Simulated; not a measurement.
**SrCoO3: which magnetic order is lowest**

Wanted: the moments of SrCoO3 and the energy of each order that was tried.

Calculated with an electronic-structure code; PBEsol with U = 3.5 eV on Co d; plane-wave spin-polarised DFT, collinear, default PAW files, self-consistent single point.

Report form: the programs' logs are mostly left out.

### Step 1. Set-up

It takes space group Pm-3m (No. 221, cubic). Conventional cell: a = 3.829 Å, b = 3.829 Å, c = 3.829 Å, α = 90.00°, β = 90.00°, γ = 90.00°. Sr has 12 O at 2.71 Å nearest. Nearest to Co lie 6 O at 1.91 Å. Nearest to O lie 2 Co at 1.91 Å and 4 Sr at 2.71 Å. Farther neighbours and most contacts between anions are not listed.

### Step 2. Order 1, typed as ferro +

A self-consistent run from these starting moments shows which magnetic state they lead to.

All moments start parallel, the simplest order.

File input.yaml:

```yaml
crystal:
  lattice:
    - [3.8289, 0.0, 0.0]
    - [0.0, 3.8289, 0.0]
    - [0.0, 0.0, 3.8289]
  atoms:
    - { symbol: Sr, position: [0.0, 0.0, 0.0] }
    - { symbol: Co, position: [0.5, 0.5, 0.5], spin: 3.0 }
    - { symbol: O, position: [0.5, 0.5, 0.0] }
    - { symbol: O, position: [0.0, 0.5, 0.5] }
    - { symbol: O, position: [0.5, 0.0, 0.5] }
magnetization:
  spin_polarized: true
kpoints:
  mp_grid: { grid: [8, 8, 8] }
hamiltonian:
  xc: pbesol
  hubbard:
    sites: [{ species: Co, l: d, u_eff: 3.5 }]
    projectors: ortho-atomic
scf:
  occupations: { method: fermi_dirac, width: 0.1 }
checkpoint:
  write: ground.run
  compress: false
  write_wavefunctions: false
  write_every: 100000
output:
  write_density: true
  write_potential: true
  elf: true
  volumetric_format: npy
```

Command:

```console
> dft run input.yaml --threads 4 --pin off --max-ram 8192MiB --backend cpu --events-out ev --progress --plain --runs-dir out
```

Wall time 3.6 min (4 threads of Arm Neoverse V2, shared host); peak memory 2.4 GiB; 14 min of CPU time.

Site moment by atom:

```tsv
atom	site moment (μB)
Sr1	0.01
Co2	2.15
O3	0.14
O4	0.14
O5	0.08
```

The run ends ferromagnetic, with moments up to 2.15 μB.

Spin density in the ac plane at fractional y = 0.500, with atoms of Co and O within 0.2 Å of it.

Ten even steps from '_' (-0.08 × 1e0 e/Å³) to '@' (8.16 × 1e0 e/Å³), each cell a mean:
```
____________________________
____________________________
____________________________
____________________________
____________________________
____________--==::__________
__________..**@@==__________
__________..--**--__________
____________....____________
____________________________
____________________________
____________________________
____________________________
____________________________
```
Columns run along a (3.8 Å), rows up along c (3.8 Å). Atoms in or near the plane, at fractional coordinates: Co at (0.50, 0.50), O at (0.50, 0.00), O at (0.00, 0.50).

Valence density in the ac plane at fractional y = 0.500, with atoms of Co and O within 0.2 Å of it. It is the smooth field of the valence electrons, not physical close to the nuclei.

Ten steps, logarithmic in the rise over the least value, from '0' (0 e/Å³) to '9' (47 e/Å³), each cell a mean:
```
00001355431000
00001234321000
00000122210000
11000122110011
33111244421123
54312578741234
65322689842245
54312588742235
43211356521123
21100122210011
00000112110000
00001233310000
00001345431000
00002456531000
```
Columns run along a (3.8 Å), rows up along c (3.8 Å). Atoms in or near the plane, at fractional coordinates: Co at (0.50, 0.50), O at (0.50, 0.00), O at (0.00, 0.50).

ELF in the ac plane at fractional y = 0.500, with atoms of Co and O within 0.2 Å of it. It is the smooth field of the valence electrons, not physical close to the nuclei.

Ten even steps from '0' (0.02) to '9' (0.97), each cell a mean:
```
00047865786300
00025777774100
32102455531013
76311111110146
88621233211378
67731488721577
35731599831575
57731489831576
88631245421478
77410111111257
43101333321024
10014677763100
00037875786200
00147853687300
```
Columns run along a (3.8 Å), rows up along c (3.8 Å). Atoms in or near the plane, at fractional coordinates: Co at (0.50, 0.50), O at (0.50, 0.00), O at (0.00, 0.50).

### Step 3. Order 2, typed as antiferro q=(1/2,1/2,1/2) +−

Wavevectors q are in fractions of the reciprocal vectors of the first cell as typed.

Opposed moments come next; the k mesh has the same density, so that energies compare.

To compare like with like, the orbital state of the lowest run so far is carried over.

This order needs a doubled cell of 10 atoms.

File input.yaml:

```yaml
crystal:
  lattice:
    - [7.6578, 0.0, 0.0]
    - [3.8289, 3.8289, 0.0]
    - [3.8289, 0.0, 3.8289]
  atoms:
    - { symbol: Sr, position: [0.0, 0.0, 0.0] }
    - { symbol: Sr, position: [0.5, 0.0, 0.0] }
    - { symbol: Co, position: [0.75, 0.5, 0.5], spin: 3.0 }
    - { symbol: Co, position: [0.25, 0.5, 0.5], spin: -3.0 }
    - { symbol: O, position: [0.0, 0.5, 0.0] }
    - { symbol: O, position: [0.5, 0.5, 0.0] }
    - { symbol: O, position: [0.5, 0.5, 0.5] }
    - { symbol: O, position: [0.0, 0.5, 0.5] }
    - { symbol: O, position: [0.0, 0.0, 0.5] }
    - { symbol: O, position: [0.5, 0.0, 0.5] }
magnetization:
  spin_polarized: true
kpoints:
  mp_grid: { grid: [4, 8, 8] }
hamiltonian:
  xc: pbesol
  hubbard:
    occupation_matrices:
      a1_more:
        matrix:
          - [0.8427, 0.0022, 0.0, -0.0045, 0.0]
          - [0.0022, 0.9979, 0.0, 0.0037, 0.0]
          - [0.0, 0.0, 0.9979, 0.0, 0.0001]
          - [-0.0045, 0.0037, 0.0, 0.8375, 0.0]
          - [0.0, 0.0, 0.0001, 0.0, 0.9979]
      a1_less:
        matrix:
          - [0.3482, 0.0496, 0.0, 0.0051, 0.0]
          - [0.0496, 0.5586, -0.0001, 0.0858, -0.0001]
          - [0.0, -0.0001, 0.6235, 0.0, -0.3437]
          - [0.0051, 0.0858, 0.0, 0.3541, 0.0]
          - [0.0, -0.0001, -0.3437, 0.0, 0.6235]
    sites:
      - { site: 2, l: d, u_eff: 3.5, starting_ns: [{ spin: up, occupation_matrix: a1_more }, { spin: down, occupation_matrix: a1_less }] }
      - { site: 3, l: d, u_eff: 3.5, starting_ns: [{ spin: up, occupation_matrix: a1_less }, { spin: down, occupation_matrix: a1_more }] }
    projectors: ortho-atomic
scf:
  occupations: { method: fermi_dirac, width: 0.1 }
  lower_state_search: "off"
checkpoint:
  write: ground.run
  compress: false
  write_wavefunctions: false
  write_every: 100000
```

Elapsed: 22 s, on 4 threads; peak memory 1.5 GiB.

Site moment by atom:

```tsv
atom	site moment (μB)
Sr1	0.00
Sr2	0.00
Co3	2.26
Co4	-2.26
O5	0.00
O6	0.00
O7	0.00
O8	0.00
O9	0.00
O10	0.00
```

The run ends antiferromagnetic, with moments up to 2.26 μB, 39.1 meV an atom above the first run in free energy.

### Step 4. Start 3: antiferro q=(0,0,1/2) +−

The density is converged from the given moments; the state reached depends on that start.

To compare like with like, the orbital state of the lowest run so far is carried over.

This order needs a doubled cell of 10 atoms.

This run holds the same structure in another cell (a 7.658 → 3.829 Å, b 5.415 → 3.829 Å, c 5.415 → 7.658 Å, α 60.0 → 90.0°, β 45.0 → 90.0°, γ 45.0 → 90.0°).

input.yaml, the sections that differ from step 3:

```yaml
crystal:
  lattice:
    - [3.8289, 0.0, 0.0]
    - [0.0, 3.8289, 0.0]
    - [0.0, 0.0, 7.6578]
  atoms:
    - { symbol: Sr, position: [0.0, 0.0, 0.0] }
    - { symbol: Sr, position: [0.0, 0.0, 0.5] }
    - { symbol: Co, position: [0.5, 0.5, 0.25], spin: 3.0 }
    - { symbol: Co, position: [0.5, 0.5, 0.75], spin: -3.0 }
    - { symbol: O, position: [0.5, 0.5, 0.0] }
    - { symbol: O, position: [0.5, 0.5, 0.5] }
    - { symbol: O, position: [0.0, 0.5, 0.25] }
    - { symbol: O, position: [0.0, 0.5, 0.75] }
    - { symbol: O, position: [0.5, 0.0, 0.25] }
    - { symbol: O, position: [0.5, 0.0, 0.75] }
kpoints:
  mp_grid: { grid: [8, 8, 4] }
# magnetization, hamiltonian, scf, checkpoint: as in step 3
```

The job ended after 33 s (4 threads; peak memory 1.5 GiB; 2.2 min of CPU time).

Site moment by atom:

```tsv
atom	site moment (μB)
Sr1	0.00
Sr2	0.00
Co3	2.32
Co4	-2.32
O5	0.00
O6	0.00
O7	0.09
O8	-0.09
O9	0.07
O10	-0.07
```

The run ends antiferromagnetic, with moments up to 2.32 μB, 14.6 meV an atom above the first run in free energy.

### Step 5. Order 4, typed as antiferro q=(0,1/2,1/2) +−

The shells start from the occupation matrices of the lowest run so far, in the hope that the orders share one orbital state.

The cell is doubled to 10 atoms to hold this order.

This run holds the same structure in another cell (b 3.829 → 7.658 Å, c 7.658 → 5.415 Å, α 90.0 → 45.0°).

input.yaml, the sections that differ from step 4:

```yaml
crystal:
  lattice:
    - [3.8289, 0.0, 0.0]
    - [0.0, 7.6578, 0.0]
    - [0.0, 3.8289, 3.8289]
  atoms:
    - { symbol: Sr, position: [0.0, 0.0, 0.0] }
    - { symbol: Sr, position: [0.0, 0.5, 0.0] }
    - { symbol: Co, position: [0.5, 0.0, 0.5], spin: 3.0 }
    - { symbol: Co, position: [0.5, 0.5, 0.5], spin: -3.0 }
    - { symbol: O, position: [0.5, 0.25, 0.0] }
    - { symbol: O, position: [0.5, 0.75, 0.0] }
    - { symbol: O, position: [0.0, 0.0, 0.5] }
    - { symbol: O, position: [0.0, 0.5, 0.5] }
    - { symbol: O, position: [0.5, 0.75, 0.5] }
    - { symbol: O, position: [0.5, 0.25, 0.5] }
kpoints:
  mp_grid: { grid: [8, 4, 8] }
# magnetization, hamiltonian, scf, checkpoint: as in step 4
```

It took 47 s on 4 threads; peak memory 1.5 GiB.

The run ends antiferromagnetic, with moments up to 2.31 μB, 25.3 meV an atom above the first run in free energy.

### Step 6. Energies of the orders

Lowest of the starts tried; no proof of the ground state. Ranking, by row:

```tsv
typed order	final state	order kept	energy over the lowest (meV an atom)	energy (meV a magnetic atom)	largest moment (μB)	net moment (μB a cell)	atoms
ferro +	ferromagnetic	yes	0	0	2.149	2.721	5
antiferro q=(0,0,1/2) +-	antiferromagnetic	yes	14.59	72.97	2.32	0	10
antiferro q=(0,1/2,1/2) +-	antiferromagnetic	yes	25.27	126.3	2.307	0	10
antiferro q=(1/2,1/2,1/2) +-	antiferromagnetic	yes	39.14	195.7	2.262	0	10
```

### Step 7. Do the couplings give these energies?

Couplings from a run on the lowest state (constrained moments), the nearest shells, then any above a tenth of the largest J:

```tsv
pair	distance (Å)	mean J (meV)	range within the shell (meV)
Co–Co	3.83	29.2	6.8
Co–Co	5.41	-1.43	1.3
Co–Co	6.63	0.0455	0.17
Co–Co	7.66	1.94	0.018
Co–Co	8.56	-0.328	0.27
Co–Co	9.38	0.0878	0.087
```

With E = −Σ J e·e over ordered pairs, summed pair by pair out to 10.83 Å, the orders cost (meV a magnetic atom):

```tsv
typed order	self-consistent	from the couplings
ferro +	0.0	0.0
antiferro q=(0,0,1/2) +-	73.0	102.9
antiferro q=(0,1/2,1/2) +-	126.3	196.8
antiferro q=(1/2,1/2,1/2) +-	195.7	336.0
```

### Step 8. Results

| Property | Result |
| --- | --- |
| lowest state found | ferromagnetic (typed ferro +) |
| largest site moment in that state | 2.15 μB |
| net moment a cell in that state | 2.72 μB |
| next state | antiferromagnetic, 73.0 meV a magnetic atom higher |

**Reading.** Of the runs that finished, the ferromagnetic state from the start «ferro +» lies lowest, with moments up to 2.15 μB, 73 meV a magnetic atom below the next, an antiferromagnetic state. The couplings rank the orders as the self-consistent runs do; the largest miss is 140 meV, on an order at 196 meV.

Caveats: Only free energies at a smearing of 0.1 eV are compared; with states at the Fermi level the differences shift at zero width. Only 4 distinct collinear end states were compared; further patterns, canted and longer-period orders are not in the ranking. The cell is a database entry; whether it is the phase that this substance takes at low temperature was not checked, so the results belong to this structure alone. This state has no gap, for one spin at least. Whether the real crystal is a metal was not checked: correlation or a distortion that this level or cell lacks can open a gap in such compounds, and a U can create order in a metal.

[Logs and program files are shortened in this print: banners, set-up blocks, solver, clock and traceback lines can be left out without a mark of their own.]

[Logs are printed without paths, hosts, clocks, repeated set-up lines and the standing remarks that a program may print on its own settings, such as how far it seeks lower states.]

[Hosts, paths, dates, database ids (printed as entryN), source tags and the programs' standing remarks are cut or masked in the printed files.]

[Where a cell is said to come from a database of computed structures, the database is the Materials Project.]
